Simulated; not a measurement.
# In (I4/mmm, 1 atom in the cell): phonon inputs changed

Which inputs matter for the phonons of In (I4/mmm, 1 atom in the cell), and which break the run?

Calculated with an electronic-structure code; DFT PBEsol, scalar-relativistic, plane waves, PAW; PAW set soft_1.

### Step 1. The starting structure

Symmetry: I4/mmm, No. 139, tetragonal system. Conventional cell: a = 3.172 Å, b = 3.172 Å, c = 5.079 Å, α = 90.00°, β = 90.00°, γ = 90.00°. Nearest to In lie 12 In at 3.17 to 3.39 Å.

Structure file:

```cif
data_structure
_symmetry_space_group_name_H-M 'I4/mmm'
_symmetry_Int_Tables_number 139
_cell_length_a 3.1724
_cell_length_b 3.1724
_cell_length_c 5.0793
_cell_angle_alpha 90.000
_cell_angle_beta 90.000
_cell_angle_gamma 90.000
_cell_volume 51.12
loop_
_atom_site_label
_atom_site_type_symbol
_atom_site_symmetry_multiplicity
_atom_site_Wyckoff_symbol
_atom_site_fract_x
_atom_site_fract_y
_atom_site_fract_z
_atom_site_occupancy
In1 In 2 a 0.00000 0.00000 0.00000 1
```

### Step 2. The dispersion

The cell comes from relaxations at this level that are not shown. Stability and thermal properties need the whole zone. Linear response on a 4×4×4 q mesh gives force constants as far as a supercell of that size would.

input.yaml reads:

```yaml
crystal:
  lattice:
    - [-1.5861972187, 1.5861972187, 2.5396350987]
    - [1.5861972187, -1.5861972187, 2.5396350987]
    - [1.5861972187, 1.5861972187, -2.5396350987]
  atoms:
    - { symbol: In, position: [0.0, 0.0, 0.0] }
kpoints:
  mp_grid: { grid: [20, 20, 20] }
hamiltonian:
  xc: pbesol
  pseudopotentials: { kind: paw, paw: { folder: soft_1 }, xc_functional: pbe }
scf:
  occupations: { method: methfessel_paxton, width: 0.2 }
output:
  eigenvalues: true
phonons:
  method: dfpt
  qmesh: [4, 4, 4]
  temperatures: { t_max: 1000, t_step: 50 }
  qpath:
    path:
      - [[0.0, 0.0, 0.0], [0.0, 0.0, 0.5], [0.25, 0.25, 0.25], [0.0, 0.5, 0.0], [0.0, 0.0, 0.0], [0.5, 0.5, -0.5], [0.34752405, 0.65247595, -0.34752405]]
      - [[-0.34752405, 0.34752405, 0.34752405], [0.0, 0.0, 0.0]]
      - [[0.0, 0.0, 0.5], [-0.1950481, 0.1950481, 0.5]]
      - [[0.5, 0.5, -0.1950481], [0.5, 0.5, -0.5]]
    npoints: 10
```

Started as:

```sh
dft run input.yaml --threads 4 --pin off --max-ram 10240MiB --backend cpu --events-out ev --progress --plain --runs-dir out
```

Numbers of over 12 decimals in the logs are rounded to 6 here.

The program printed:

```text
Engine: dft, aarch64-unknown-linux-gnu
Pseudopotentials: kind: paw
Pseudopotential: In, paw, valence charge 13, recommended cutoff 420 eV (normal), soft_1/In.paw
Functional definition: PBEsol
  exchange = pbesol_x
  correlation = pbesol_c
Crystal: 1 atoms, lattice volume = 25.559 Å³
Basis set: ecut = 420 eV, 501 PW (Γ), exchange–correlation on 48×48×48 points (8 copies of the dense FFT grid, shifted against one another)
Bands: 11, of which v1, the nominal top of the filled ones, is band 7 counted from 1 (6 counted from 0)
Symmetry: 16 space group operations
k-points: 641 of 8000
Non-local potential: In, projectors of the file, l = 0: 2, l = 1: 2, l = 2: 2, l = 3: 1
PAW form: soft (Blöchl's): semilocal exchange-correlation on the pseudo side does not see the compensation charge
PAW frozen core: In, regenerated for the run's functional, and the local potential with it (the file was generated under x = pbe(κ = 0.804, μ = 0.219515), c = pbe(β = 0.066725))
PAW one-centre angular grid: In, 590 points (default); XC on 64 Gauss nodes
Initial density: superposition of atomic densities (chi_scale 0.1, normalization cell)
Initial wavefunctions: pseudopotential atomic-orbital guess
Functional: x = pbesol(κ = 0.804, μ = 0.123457), c = pbesol(β = 0.046)
SCF iter   1: F=—  HF=-5525.508027 eV  |F-HF|=—  |Δ(HF+E_count)|=         —  Δρ=1.62e-2  dr2=9.25e-2  ethr=3.10e-3  ⟨swp⟩=5.1  Hψ=44127  notcnv=0
preconditioner: auto → none  [metal: Δε(μ)=0.011 eV  Ē_g=19.370 eV  σ=0.200 eV  W_gap=0.05  n_scr=8 (ndim 8)  ℏωp=26.5 eV  f_vac=0.000  D(μ)=0.43/eV (n_scr^D=0)  sad-step TF]
SCF iter   2: F=—  HF=-5525.475937 eV  |F-HF|=—  |Δ(HF+E_count)|=   3.21e-2  S|Δr|=    0.00e0  Δρ=9.79e-3  dr2=2.83e-2  ethr=7.12e-4  ⟨swp⟩=1.3  Hψ=12710  notcnv=0  defer=1
SCF iter   3: F=—  HF=-5525.469209 eV  |F-HF|=—  |Δ(HF+E_count)|=   6.73e-3  S|Δr|=    0.00e0  Δρ=1.80e-3  dr2=6.83e-4  ethr=2.18e-4  ⟨swp⟩=2.1  Hψ=10932  notcnv=0  defer=21
SCF iter   4: F=—  HF=-5525.469130 eV  |F-HF|=—  |Δ(HF+E_count)|=   7.98e-5  S|Δr|=    0.00e0  Δρ=7.61e-5  dr2=5.64e-7  ethr=5.25e-6  ⟨swp⟩=1.6  Hψ=11223  notcnv=0  defer=205
SCF iter   5: F=—  HF=-5525.469130 eV  |F-HF|=—  |Δ(HF+E_count)|=   1.24e-7  S|Δr|=    0.00e0  Δρ=1.25e-5  dr2=2.30e-8  ethr=4.34e-9  ⟨swp⟩=2.0  Hψ=11053  notcnv=0  defer=205
SCF iter   6: F=—  HF=-5525.469130 eV  |F-HF|=—  |Δ(HF+E_count)|=   4.65e-9  S|Δr|=    0.00e0  Δρ=1.89e-6  dr2=8.04e-10  ethr=1.77e-10  ⟨swp⟩=2.0  Hψ=10938  notcnv=0  defer=205
SCF iter   7: F=-5525.469130 eV  HF=-5525.469130 eV  |F-HF|=1.18e-11  |Δ(HF+E_count)|=  4.26e-10  S|Δr|=    0.00e0  Δρ=2.19e-7  dr2=9.95e-12  ethr=1.00e-12  ⟨swp⟩=6.7  Hψ=33719  notcnv=0
SCF 1 converged in 7 iterations: F = -5525.469130 eV  dr2 = 9.95e-12
  greatest PAW one-centre occupation: 0.981 electrons in one spin orbital (limit 2), on the In atom at site 0 (counted from 0), in its partial waves of l = 2
NSCF: frozen V_eff on 641 k-points
WARN: eigensolver did not converge in 20 slots of this pass, the one above among them; of largest residual over every band (k=602): 1 band(s) unlocked (lowest unlocked band 10, counted from 0; max residual 3.82e-4 eV among the unlocked bands, 3.82e-4 eV over every band); of lowest unlocked band (k=0): band 10
NSCF: frozen V_eff on 1166 k-points
DFPT response loops at q = (0, 0, 0) (fractional): preconditioner auto → Kerker (q_TF=auto, 2.438 Å⁻¹) (partly filled bands, converged f_vac=0.000); β = 1.00, the filter's whole step (`scf.mixing.beta` (0.50) is not read by the response loops under this deck's `scf.mixing.preconditioner`; to damp them name `kerker` or `kerker_dos`, under which they read `scf.mixing.beta`, and type it under 1.00, their step now; both keys bind the ground state too); Broyden in place of MSR1
NSCF: frozen V_eff on 8400 k-points
DFPT response loops at q = (0, 0, 0.25) (fractional): mixed as the last ones told, above
NSCF: frozen V_eff on 4224 k-points
DFPT response loops at q = (0, 0, -0.5) (fractional): mixed as the last ones told, above
NSCF: frozen V_eff on 8400 k-points
DFPT response loops at q = (0, 0.25, 0) (fractional): mixed as the last ones told, above
NSCF: frozen V_eff on 16000 k-points
DFPT response loops at q = (0, 0.25, 0.25) (fractional): mixed as the last ones told, above
NSCF: frozen V_eff on 4224 k-points
DFPT response loops at q = (0, -0.5, 0) (fractional): mixed as the last ones told, above
NSCF: frozen V_eff on 16000 k-points
DFPT response loops at q = (0, -0.5, 0.25) (fractional): mixed as the last ones told, above
NSCF: frozen V_eff on 4060 k-points
DFPT response loops at q = (0.25, 0.25, 0.25) (fractional): mixed as the last ones told, above
NSCF: frozen V_eff on 4420 k-points
DFPT response loops at q = (0.25, 0.25, -0.25) (fractional): mixed as the last ones told, above
NSCF: frozen V_eff on 8400 k-points
DFPT response loops at q = (0.25, -0.5, -0.5) (fractional): mixed as the last ones told, above
NSCF: frozen V_eff on 4420 k-points
DFPT response loops at q = (0.25, -0.25, 0.25) (fractional): mixed as the last ones told, above
NSCF: frozen V_eff on 8400 k-points
DFPT response loops at q = (0.25, -0.25, -0.5) (fractional): mixed as the last ones told, above
NSCF: frozen V_eff on 2332 k-points
DFPT response loops at q = (-0.5, -0.5, -0.5) (fractional): mixed as the last ones told, above
SCF converged after 7 iterations
Stability not checked: this state was not tested for a lower state beside it, because cold or Methfessel-Paxton smearing, or corrected tetrahedra, fill the levels in a way that the test cannot read (fill_not_monotonic; see scf.lower_state_search)
Free energy (F): -5525.469130 eV
Harris-Foulkes:  -5525.469130 eV  (|F-HF|=1.18e-11)
Internal energy: -5525.469130 eV  (E = F + TS)
E sigma→0 (E₀):  -5525.469130 eV
Entropy (-TS):   0.000000 eV (0.000 meV/atom)
Fermi energy:    10.494071 eV
--- Per-component energies (eV) ---
  E_band       = -19.940546
  E_kinetic    = 217.165553
  E_local      = -999.402193  (includes V_loc(G=0)·N_el)
  E_nonlocal   = 328.008024
  E_hartree    = 398.941163
  E_xc         = -142.741936
  E_vxc        = -90.779853  (∫ρ·V_xc dr)
  E_paw        = -4135.134762  (= ΣΔE_a)
  E_vpaw       = -272.814659  (= ΣTr[D̂ρ^β])
  E_aug_tail   = 0.000133  (compensation charges beyond the density's cutoff)
  E_ewald      = -1192.541014
  E_core_change = 0.235903  (= ΣΔE_core)
  E_smearing   = 0.000000  (= −TS)
  E_closure    = 0.000000  (closes the sum)
  Σ components = -5525.469130   (vs F -5525.469130, Δ=0.00e0)
--- Band table (eV; the first three rows and the last of 641) ---
  k-point 0: bands = [... 3 lower, -4.0065, -3.8166, 0.7675, 21.2340, 21.2340, 21.4597, 22.2210, 24.5248]
  k-point 1: bands = [... 3 lower, -4.0018, -3.8228, 0.8479, 20.6721, 20.9149, 20.9246, 21.8265, 24.5630]
  k-point 2: bands = [... 3 lower, -3.9892, -3.8410, 1.0903, 19.5605, 19.8642, 20.1779, 21.0778, 24.8282]
  k-point 640: bands = [... 3 lower, -3.7157, -3.7157, 6.9981, 7.4488, 15.7794, 15.7794, 19.2491, 19.4119]
--- Phonons (Γ-DFPT): 2 representative perturbations + reference (Σ response iterations 6) ---
  ASR residual: 3.963e-5 → 0.000e0 eV/Å²; symmetrization residual: 1.118e-12 eV/Å²
  ASR residual per site (eV/Å²): 3.96e-5
  Γ frequencies (cm⁻¹): 0.00 0.00 0.00
--- Phonons (arbitrary-q DFPT): 13 irreducible q on the 4×4×4 mesh ---
  q = [0.0000, 0.0000, 0.0000] (star 1, of the zone-centre solve; hermiticity 2.53e-8, symmetrization 2.65e-8): -0.00 0.00 0.00
  q = [0.0000, 0.0000, 0.2500] (star 4, 2 solved perturbations in 6410 linear systems a pass and spin channel, the states on 4200 of 8000 k-point pairs; hermiticity 4.82e-13, symmetrization 1.34e-12): 30.04 53.54 82.42
  q = [0.0000, 0.0000, -0.5000] (star 2, 2 solved perturbations in 3278 linear systems a pass and spin channel, the states on 2112 of 8000 k-point pairs; hermiticity 2.78e-8, symmetrization 1.41e-8): 40.92 85.72 118.97
  q = [0.0000, 0.2500, 0.0000] (star 8, 3 solved perturbations on 4200 of 8000 k-point pairs; hermiticity 3.81e-7, symmetrization 7.62e-13): 19.09 28.42 79.55
  q = [0.0000, 0.2500, 0.2500] (star 16, 3 solved perturbations on 8000 of 8000 k-point pairs: no pair is spared here; hermiticity 5.76e-6, symmetrization 1.69e-16): 47.26 70.19 112.18
  q = [0.0000, -0.5000, 0.0000] (star 4, 3 solved perturbations on 2112 of 8000 k-point pairs; hermiticity 1.83e-7, symmetrization 1.75e-9): 19.57 40.34 119.02
  q = [0.0000, -0.5000, 0.2500] (star 8, 2 solved perturbations in 12200 linear systems a pass and spin channel, the states on 8000 of 8000 k-point pairs; hermiticity 9.41e-7, symmetrization 1.17e-14): 41.76 74.13 91.96
  q = [0.2500, 0.2500, 0.2500] (star 2, 2 solved perturbations in 3146 linear systems a pass and spin channel, the states on 2030 of 8000 k-point pairs; hermiticity 3.26e-13, symmetrization 2.67e-13): 49.65 104.85 104.85
  q = [0.2500, 0.2500, -0.2500] (star 2, 2 solved perturbations in 3420 linear systems a pass and spin channel, the states on 2210 of 8000 k-point pairs; hermiticity 4.35e-13, symmetrization 4.73e-13): 26.14 26.14 74.40
  q = [0.2500, -0.5000, -0.5000] (star 8, 3 solved perturbations on 4200 of 8000 k-point pairs; hermiticity 9.17e-7, symmetrization 3.70e-8): 31.91 71.72 98.12
  q = [0.2500, -0.2500, 0.2500] (star 4, 3 solved perturbations on 2210 of 8000 k-point pairs; hermiticity 2.49e-13, symmetrization 2.12e-13): 24.83 63.46 110.44
  q = [0.2500, -0.2500, -0.5000] (star 4, 2 solved perturbations in 6410 linear systems a pass and spin channel, the states on 4200 of 8000 k-point pairs; hermiticity 1.93e-8, symmetrization 2.32e-8): 72.42 79.64 90.78
  q = [-0.5000, -0.5000, -0.5000] (star 1, 2 solved perturbations in 1807 linear systems a pass and spin channel, the states on 1166 of 8000 k-point pairs; hermiticity 3.00e-9, symmetrization 1.11e-9): 42.32 42.32 101.29
  sum rule: each row above includes the acoustic sum rule's correction from the zone centre's row sums; it moved no ω² by more than (0.31 cm⁻¹)²
  mesh force constants: q→R imaginary residual 0.00e0; ASR residual 3.963e-5 → 0.000e0 eV/Å²; symmetrization residual 6.661e-16 eV/Å²
  interpolated dispersion: 94 rows × 3 modes
  density of states and harmonic sums: on the 24×24×28 q-mesh, interpolated from the force constants of a 4×4×4 supercell (no non-analytic term)
  largest difference from the sums on the solved wave vectors: F 1.07e-2 eV, S 1.48e-5 and C_V 4.02e-6 eV/K
  zero-point energy: 0.012266 eV/cell   skipped modes (ω ≤ 0): 3   left out of the sums: 6.20e-5 of the cell's modes: C_V's classical limit lies that fraction below 3 k_B per atom; for a crystal, a wire or a layer, F and S can be off by more, and a phonons.interpolated_qmesh denser along its periods is the remedy for the sampling
```

It took 8.7 min on 4 threads of Arm Neoverse V1, shared host; peak memory 5 GiB; 34 min of CPU time.

In the SCF lines HF is the Harris–Foulkes energy and dr2 the Hartree energy of the density residual, in eV; the loop may stop once dr2 is under the threshold and the program's other checks hold. Hψ counts applications of the Hamiltonian.

Numbers from this step:

```
volume per atom                                         : 25.56 Å³
gap on the k-mesh                                       : 0 eV
sum-rule residual before enforcement                    : 3.96e-5 eV/Å²
lowest frequency on the path                            : 0 cm⁻¹
highest frequency on the path or at a solved wavevector : 119.0 cm⁻¹
mean frequency                                          : 66 cm⁻¹
Debye temperature (second moment)                       : 134 K
logarithmic mean frequency                              : 58.5 cm⁻¹
lowest mode on the q mesh (acoustic modes at Γ apart)   : 19.09 cm⁻¹
zero-point energy per atom                              : 12.27 meV
heat capacity at 300 K                                  : 24.69 J/(mol atoms K)
vibrational entropy at 300 K                            : 56.76 J/(mol atoms K)
```

Frequencies (cm⁻¹) solved at each irreducible wavevector; negative means imaginary. Frequencies by wavevector, by row:

```
q in reciprocal lattice units  star  mode 1  mode 2  mode 3
                        0 0 0     1       0       0       0
                     0 0 0.25     4      30    53.5    82.4
                     0 0 -0.5     2    40.9    85.7     119
                     0 0.25 0     8    19.1    28.4    79.5
                  0 0.25 0.25    16    47.3    70.2   112.2
                     0 -0.5 0     4    19.6    40.3     119
                  0 -0.5 0.25     8    41.8    74.1      92
               0.25 0.25 0.25     2    49.6   104.8   104.8
              0.25 0.25 -0.25     2    26.1    26.1    74.4
               0.25 -0.5 -0.5     8    31.9    71.7    98.1
              0.25 -0.25 0.25     4    24.8    63.5   110.4
              0.25 -0.25 -0.5     4    72.4    79.6    90.8
               -0.5 -0.5 -0.5     1    42.3    42.3   101.3
```

Symmetry leaves 13 wavevectors to solve. The lowest mode among them, the acoustic zeros apart, lies at q = (0, 0.25, 0) and is real, 19.1 cm⁻¹.

### Step 3. Test: a larger cell

The change under test: a larger cell. A larger cell should soften most modes. Against the base run the input also has a 2×2×2 q mesh and a cap on SCF iterations.

input.yaml: that of step 2 with these lines changed.

```diff
@@ -2,5 +2,5 @@
   lattice:
-    - [-1.5861972187, 1.5861972187, 2.5396350987]
-    - [1.5861972187, -1.5861972187, 2.5396350987]
-    - [1.5861972187, 1.5861972187, -2.5396350987]
+    - [-1.6813690518, 1.6813690518, 2.6920132046]
+    - [1.6813690518, -1.6813690518, 2.6920132046]
+    - [1.6813690518, 1.6813690518, -2.6920132046]
   atoms:
@@ -14,2 +14,3 @@
   occupations: { method: methfessel_paxton, width: 0.2 }
+  max_iter: 50
 output:
@@ -18,3 +19,3 @@
   method: dfpt
-  qmesh: [4, 4, 4]
+  qmesh: [2, 2, 2]
   temperatures: { t_max: 1000, t_step: 50 }
```

The program printed:

```text
[...]
Crystal: 1 atoms, lattice volume = 30.441 Å³
Basis set: ecut = 420 eV, 565 PW (Γ), exchange–correlation on 50×50×50 points (8 copies of the dense FFT grid, shifted against one another)
Bands: 11, of which v1, the nominal top of the filled ones, is band 7 counted from 1 (6 counted from 0)
Symmetry: 16 space group operations
k-points: 641 of 8000
[...]
SCF iter   1: F=—  HF=-5525.409032 eV  |F-HF|=—  |Δ(HF+E_count)|=         —  Δρ=1.22e-2  dr2=7.17e-2  ethr=3.10e-3  ⟨swp⟩=5.1  Hψ=44621  notcnv=0
[...]
SCF iter   9: F=-5525.378591 eV  HF=-5525.378591 eV  |F-HF|=2.73e-12  |Δ(HF+E_count)|=  1.46e-11  S|Δr|=    0.00e0  Δρ=1.03e-7  dr2=3.35e-12  ethr=1.00e-12  ⟨swp⟩=7.2  Hψ=28795  notcnv=0
SCF 1 converged in 9 iterations: F = -5525.378591 eV  dr2 = 3.35e-12
[...]
NSCF: frozen V_eff on 641 k-points
[...]
SCF converged after 9 iterations
[...]
Free energy (F): -5525.378591 eV
[...]
Internal energy: -5525.378668 eV  (E = F + TS)
E sigma→0 (E₀):  -5525.378610 eV
Entropy (-TS):   0.000076 eV (0.076 meV/atom)
Fermi energy:    8.138450 eV
[...]
--- Band table (eV; the first three rows and the last of 641) ---
  k-point 0: bands = [... 3 lower, -6.2058, -6.0825, -0.4068, 17.4028, 17.4028, 17.4352, 19.4981, 20.8831]
  k-point 1: bands = [... 3 lower, -6.2027, -6.0863, -0.3368, 16.9475, 17.0754, 17.1023, 19.0045, 21.1660]
  k-point 2: bands = [... 3 lower, -6.1946, -6.0971, -0.1261, 16.0148, 16.2799, 16.3974, 18.1987, 21.3541]
  k-point 640: bands = [... 3 lower, -6.0222, -6.0222, 4.5975, 5.7941, 12.9404, 12.9404, 16.0298, 16.1590]
[...]
ASR residual: 8.806e-5 → 0.000e0 eV/Å²; symmetrization residual: 1.867e-12 eV/Å²
  ASR residual per site (eV/Å²): 8.81e-5
  Γ frequencies (cm⁻¹): 0.00 0.00 0.00
--- Phonons (arbitrary-q DFPT): 4 irreducible q on the 2×2×2 mesh ---
[...]
interpolated dispersion: 94 rows × 3 modes
[...]
```

Run time: 81 s. Hardware: 4 threads; peak memory 1.7 GiB; 5.2 min of CPU time.

The run finished. A setting was moved off its sound value on purpose, so it serves as a test and not as the result.

The fault put into the input: a cell 6 % too long on each side.

(Continued in part 2 of 2.)

[Logs are printed without paths, hosts, clocks, repeated set-up lines and the standing remarks that a program may print on its own settings, such as how far it seeks lower states.]

[Hosts, paths, dates, database ids (printed as entryN), source tags and the programs' standing remarks are cut or masked in the printed files.]
